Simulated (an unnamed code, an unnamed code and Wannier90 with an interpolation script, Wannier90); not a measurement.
**From a coarse GW mesh to bands everywhere: PbClF (Matlockite)**

Wanted: quasiparticle gap and band widths of PbClF (Matlockite) over the whole zone.

Method: LDA, Wannier functions and G0W0, plane waves, PAW, in the unnamed code.

## (1) The structure

Symmetry: P4/nmm, No. 129, tetragonal system. Conventional cell: a = 4.106 Å, b = 4.106 Å, c = 7.230 Å, α = 90.00°, β = 90.00°, γ = 90.00°. Pb has 4 F at 2.51 Å and 5 Cl at 3.10 to 3.25 Å nearest. Nearest to Cl lie 5 Pb at 3.10 to 3.25 Å. Nearest to F lie 4 Pb at 2.51 Å. Farther neighbours and most contacts between anions are not listed.

The cell and positions come from the Crystallography Open Database and are kept as given unless a step says otherwise. Spin-orbit coupling is left out unless a step names it. The default PAW set here is soft_2. Its files were made with PBE.

## (2) LDA bands

Levels along a band path, at the cheap level, show where the edges lie and whether the meshes to come will hold them.

This step: DFT, LDA, plane waves, PAW.

Input file input.yaml:

```yaml
crystal:
  lattice:
    - [4.106, 0.0, 0.0]
    - [0.0, 4.106, 0.0]
    - [0.0, 0.0, 7.23]
  atoms:
    - { symbol: Pb, position: [0.0, 0.5, 0.2] }
    - { symbol: Pb, position: [0.5, 0.0, 0.8] }
    - { symbol: Cl, position: [0.0, 0.5, 0.65] }
    - { symbol: Cl, position: [0.5, 0.0, 0.35] }
    - { symbol: F, position: [0.0, 0.0, 0.0] }
    - { symbol: F, position: [0.5, 0.5, 0.0] }
kpoints:
  mp_grid: { grid: [4, 4, 2] }
  band_path:
    path:
      - [[0.0, 0.0, 0.0], [0.0, 0.5, 0.0], [0.5, 0.5, 0.0], [0.0, 0.0, 0.0], [0.0, 0.0, 0.5], [0.0, 0.5, 0.5], [0.5, 0.5, 0.5], [0.0, 0.0, 0.5]]
      - [[0.0, 0.5, 0.0], [0.0, 0.5, 0.5]]
      - [[0.5, 0.5, 0.0], [0.5, 0.5, 0.5]]
    npoints: 10
hamiltonian:
  xc: lda
scf:
  occupations: { method: fermi_dirac, width: 0.02 }
  n_extra_bands: 64
output:
  eigenvalues: true
  forces: true
  stress: true
  fatbands: true
  write_density: true
  write_potential: true
  elf: true
  volumetric_format: npy
```

Launch:

```bash
> dft run input.yaml --threads 4 --pin off --max-ram 18432MiB --backend cpu --events-out ev --progress --plain --runs-dir out
```

Numbers of over 12 decimals in the logs are rounded to 6 here.

What it wrote:

```text
scf.n_extra_bands = 64 over 28 filled bands (N_el = 56.0): the run solves 92 bands
Engine: dft, aarch64-unknown-linux-gnu
Pseudopotentials: kind: paw
Pseudopotential: Pb, paw, valence charge 14, recommended cutoff 420 eV (normal), Pb.paw
Pseudopotential: Cl, paw, valence charge 7, recommended cutoff 420 eV (normal), Cl.paw
Pseudopotential: F, paw, valence charge 7, recommended cutoff 420 eV (normal), F.paw
Functional definition: SPW92
  exchange = slater_x
  correlation = pw_c
Crystal: 6 atoms, lattice volume = 121.892 Å³
Basis set: ecut = 420 eV, 2385 PW (Γ)
Bands: 92, of which v1, the nominal top of the filled ones, is band 28 counted from 1 (27 counted from 0)
Symmetry: 16 space group operations
Space group: P4/nmm (ITA 129), of the structure as read, at distance tolerance 5.0e-5 Å
k-points: 12 of 32
Non-local potential: Pb, projectors of the file, l = 0: 2, l = 1: 2, l = 2: 2, l = 3: 2
Non-local potential: Cl, projectors of the file, l = 0: 2, l = 1: 2, l = 2: 2
Non-local potential: F, projectors of the file, l = 0: 2, l = 1: 2, l = 2: 1
PAW form: soft (Blöchl's): semilocal exchange-correlation on the pseudo side does not see the compensation charge
PAW frozen core: Pb, regenerated for the run's functional, and the local potential with it (the file was generated under x = pbe(κ = 0.804, μ = 0.219515), c = pbe(β = 0.066725))
PAW frozen core: Cl, regenerated for the run's functional, and the local potential with it (the file was generated under x = pbe(κ = 0.804, μ = 0.219515), c = pbe(β = 0.066725))
PAW frozen core: F, regenerated for the run's functional, and the local potential with it (the file was generated under x = pbe(κ = 0.804, μ = 0.219515), c = pbe(β = 0.066725))
PAW one-centre angular grid: Pb, 590 points (default); XC on 64 Gauss nodes
PAW one-centre angular grid: Cl, 110 points (default); XC on 64 Gauss nodes
PAW one-centre angular grid: F, 110 points (default); XC on 64 Gauss nodes
Initial density: superposition of atomic densities (neutral atoms: chi_scale 0, normalization atom), corrected by the library's trained network
Initial wavefunctions: pseudopotential atomic-orbital guess
Functional: x = slater, c = lda
SCF iter   1: F=—  HF=-26885.460828 eV  |F-HF|=—  |Δ(HF+E_count)|=         —  Δρ=1.36e-2  dr2=1.94e-1  ethr=1.77e-3  ⟨swp⟩=6.1  Hψ=5532  notcnv=0  defer=522
preconditioner: auto → Resta (q_TF=auto, 2.397 Å⁻¹)  ε∞=1.7  [insulator: Δε(μ)=2.931 eV  Ē_g=29.974 eV  σ=0.020 eV  W_gap=1.00  n_scr=36 (ndim 8)  ℏωp=25.2 eV  f_vac=0.014  D(μ)=0.00/eV (n_scr^D=0)  ε∞_Penn≈1.7]
SCF iter   2: F=—  HF=-26885.410834 eV  |F-HF|=—  |Δ(HF+E_count)|=   5.00e-2  Δρ=6.70e-3  dr2=3.15e-2  ethr=3.47e-4  ⟨swp⟩=2.2  Hψ=1624  notcnv=0  defer=689
SCF iter   3: F=—  HF=-26885.403276 eV  |F-HF|=—  |Δ(HF+E_count)|=   7.56e-3  Δρ=2.12e-3  dr2=4.43e-3  ethr=5.63e-5  ⟨swp⟩=2.0  Hψ=821  notcnv=0  defer=693
SCF iter   4: F=—  HF=-26885.402281 eV  |F-HF|=—  |Δ(HF+E_count)|=   9.95e-4  Δρ=8.08e-4  dr2=6.75e-4  ethr=7.91e-6  ⟨swp⟩=2.2  Hψ=1004  notcnv=0  defer=693
SCF iter   5: F=—  HF=-26885.402106 eV  |F-HF|=—  |Δ(HF+E_count)|=   1.75e-4  Δρ=2.01e-4  dr2=3.10e-5  ethr=1.21e-6  ⟨swp⟩=1.8  Hψ=630  notcnv=0  defer=693
SCF iter   6: F=—  HF=-26885.402103 eV  |F-HF|=—  |Δ(HF+E_count)|=   3.28e-6  Δρ=2.96e-5  dr2=7.99e-7  ethr=5.53e-8  ⟨swp⟩=1.8  Hψ=525  notcnv=0  defer=693
SCF iter   7: F=-26885.402103 eV  HF=-26885.402103 eV  |F-HF|=1.45e-8  |Δ(HF+E_count)|=   1.69e-7  Δρ=8.49e-6  dr2=7.33e-8  ethr=1.79e-10  ⟨swp⟩=20.8  Hψ=10343  notcnv=0
SCF 1 converged in 7 iterations: F = -26885.402103 eV  dr2 = 7.33e-8
[...]
NSCF: frozen V_eff on 93 k-points
SCF converged after 7 iterations
Free energy (F): -26885.402103 eV
Harris-Foulkes:  -26885.402103 eV  (|F-HF|=1.45e-8)
Internal energy: -26885.402103 eV  (E = F + TS)
E sigma→0 (E₀):  -26885.402103 eV
Fermi energy:    6.942625 eV
--- Per-component energies (eV) ---
  E_band       = -212.643319
  E_kinetic    = 1302.296247
  E_local      = -4209.181213  (includes V_loc(G=0)·N_el)
  E_nonlocal   = 920.340976
  E_hartree    = 1637.709250
  E_xc         = -806.731024
  E_vxc        = -712.217023  (∫ρ·V_xc dr)
  E_paw        = -21822.177506  (= ΣΔE_a)
  E_vpaw       = -789.308525  (= ΣTr[D̂ρ^β])
  E_aug_tail   = 0.004305  (compensation charges beyond the density's cutoff)
  E_ewald      = -3908.115197
  E_core_change = 0.452060  (= ΣΔE_core)
  E_smearing   = -0.000000  (= −TS)
  E_closure    = -0.000000  (closes the sum)
  Σ components = -26885.402103   (vs F -26885.402103, Δ=0.00e0)
--- Forces (eV/Å), atoms counted from 1 ---
  atom   1  Pb    -0.00000000     0.00000000     0.19311716
  atom   2  Pb     0.00000000     0.00000000    -0.19311716
  atom   3  Cl    -0.00000000     0.00000000     0.06425100
  atom   4  Cl     0.00000000     0.00000000    -0.06425100
  atom   5  F      0.00000000     0.00000000    -0.00000000
  atom   6  F     -0.00000000     0.00000000     0.00000000
  max |Σ_I F_I| component: 1.39e-17 eV/Å
--- Stress (GPa, compression-positive) ---
       -3.767916      -0.000000       0.000000
       -0.000000      -3.767916       0.000000
        0.000000       0.000000      -3.037990
  P = ⅓ Tr σ = -3.5246 GPa (-35.246 kbar)
--- Band table (eV; the first three rows and the last of 12) ---
  k-point 0: bands = [... 24 lower, 3.9819, 4.4520, 4.4520, 5.0593, 9.4634, 10.5583, 11.7115, 11.7115, ... 60 higher]
  k-point 1: bands = [... 24 lower, 4.3365, 4.6507, 4.6507, 5.3937, 8.4915, 9.9967, 12.0503, 12.0503, ... 60 higher]
  k-point 2: bands = [... 24 lower, 4.4897, 4.5568, 5.0113, 5.1406, 9.9072, 10.6182, 10.6799, 11.1067, ... 60 higher]
  k-point 11: bands = [... 24 lower, 3.5619, 3.5619, 4.4061, 4.4061, 10.2999, 10.2999, 11.0734, 11.0734, ... 60 higher]
```

Elapsed: 18 s, on 4 threads of Arm Neoverse V1, shared host; peak memory 0.82 GiB.

The column dr2 measures how far the density is from self-consistency, as an energy; F and HF (Harris–Foulkes) agree once it is small.

Numbers from this step:

```
pressure             : -3.525 GPa
filled bands         : 28
gap                  : 3.098 eV
valence top at       : Z
conduction bottom at : Z
least direct gap     : 3.098 eV
```

The gap is direct, at (0.000, 0.000, 0.500).

Electrostatic potential energy in the ac plane at fractional y = 0.000, with atoms of Pb and Cl and F within 0.2 Å of it. With pseudopotentials it is smooth inside the atoms' cores, unlike the true potential.

Ten even steps from '0' (-40 eV) to '9' (12 eV), each cell a mean:
```
01798877889941
35888643468975
99985100027899
99872023115899
99872134204799
99873022115899
99985200127899
99998643468999
99999887889999
99999999999999
99999999999999
99999999999999
99999876789999
99998511269999
99996200038999
99996100027999
99997300048999
99998643579999
99999988899999
99999999999999
99999999999999
67999999999997
12799999999952
00699999999930
```
Columns run along a (4.1 Å; values clipped at the 3rd and 97th percentile), rows up along c (7.2 Å). Atoms in or near the plane, at fractional coordinates: Pb at (0.50, 0.80), Cl at (0.50, 0.35), F at (0.00, 0.00).

Valence density in the ac plane at fractional y = 0.000, with atoms of Pb and Cl and F within 0.2 Å of it. It is the smooth field of the valence electrons, not physical close to the nuclei.

Values in e/Å³, 24 rows by 14 columns, each cell a mean:
```
 9  5  1  0  0  0  0  0  0  0  0  1  2  7
 3  2  1  0  0  1  1  1  1  0  0  0  1  2
 1  0  0  0  1  2  3  3  2  1  0  0  0  0
 0  0  0  0  1  3  6  7  5  2  1  0  0  0
 0  0  0  0  2  4  8  9  6  3  1  0  0  0
 0  0  0  0  1  3  6  7  5  2  1  0  0  0
 0  0  0  0  1  1  3  3  2  1  0  0  0  0
 0  0  0  0  0  1  1  1  1  0  0  0  0  0
 0  0  0  0  0  0  0  0  0  0  0  0  0  0
 0  0  0  0  0  0  0  0  0  0  0  0  0  0
 0  0  0  0  0  0  0  0  0  0  0  0  0  0
 0  0  0  0  0  0  0  0  0  0  0  0  0  0
 0  0  0  0  0  1  1  1  1  0  0  0  0  0
 0  0  0  0  1  1  2  2  2  1  0  0  0  0
 0  0  0  0  1  2  1  1  2  1  1  0  0  0
 0  0  0  0  1  2  1  0  1  2  1  0  0  0
 0  0  0  0  1  1  2  1  2  1  1  0  0  0
 0  0  0  0  0  1  1  1  1  1  0  0  0  0
 0  0  0  0  0  0  1  1  0  0  0  0  0  0
 0  0  0  0  0  0  0  0  0  0  0  0  0  0
 0  0  0  0  0  0  0  0  0  0  0  0  0  0
 2  1  0  0  0  0  0  0  0  0  0  0  1  1
 7  4  1  0  0  0  0  0  0  0  0  0  2  5
12  7  2  0  0  0  0  0  0  0  0  1  3  9
```
Columns run along a (4.1 Å), rows up along c (7.2 Å). Atoms in or near the plane, at fractional coordinates: Pb at (0.50, 0.80), Cl at (0.50, 0.35), F at (0.00, 0.00).

## (3) Overlaps and projections on 8×8×4

This step: overlaps and projections of LDA states for Wannier90, plane waves, PAW.

input.yaml, the sections that differ from step 2:

```yaml
kpoints:
  mp_grid: { grid: [4, 4, 2] }
scf:
  occupations: { method: fixed }
  n_extra_bands: 64
output:
  wannier:
    kmesh: [8, 8, 4]
    projections:
      - { species: Cl, l: p, shell: 3 }
      - { species: F, l: p, shell: 2 }
      - { species: Pb, l: p, shell: 6 }
    minimise: false
    seedname: w
    disentanglement: { window: [0.83, 13.89], frozen_window: [0.83, 10.89] }
# crystal, hamiltonian: as in step 2
```

What it wrote:

```text
[...]
Crystal: 6 atoms, lattice volume = 121.892 Å³
Basis set: ecut = 420 eV, 2385 PW (Γ)
Bands: 92, of which v1, the nominal top of the filled ones, is band 28 counted from 1 (27 counted from 0)
Symmetry: 16 space group operations
[...]
k-points: 12 of 32
[...]
--- Band table (eV; the first three rows and the last of 12) ---
  k-point 0: bands = [... 24 lower, 3.9819, 4.4520, 4.4520, 5.0593, 9.4634, 10.5583, 11.7115, 11.7115, ... 60 higher]
  k-point 1: bands = [... 24 lower, 4.3365, 4.6507, 4.6507, 5.3937, 8.4915, 9.9967, 12.0503, 12.0503, ... 60 higher]
  k-point 2: bands = [... 24 lower, 4.4897, 4.5568, 5.0113, 5.1406, 9.9072, 10.6182, 10.6799, 11.1067, ... 60 higher]
  k-point 11: bands = [... 24 lower, 3.5619, 3.5619, 4.4061, 4.4061, 10.2999, 10.2999, 11.0734, 11.0734, ... 60 higher]
[key lines of the parts left out:]
SCF converged after 7 iterations
Free energy (F): -26885.402103 eV
Fermi energy:    5.393707 eV
```

It took 25 s on 4 threads; peak memory 1.3 GiB.

(Part 1 of 3 ends here.)

[Paths, hosts, dates, memory and timing lines, banners, echoed tables and standing remarks are left out of the program output.]

[Logs are printed without paths, hosts, clocks, repeated set-up lines and the standing remarks that a program may print on its own settings, such as how far it seeks lower states.]

[Runs of the session that timed out or met a known fault of the program may be left out.]

[Hosts, paths, dates, database ids (printed as entryN), source tags and the programs' standing remarks are cut or masked in the printed files.]
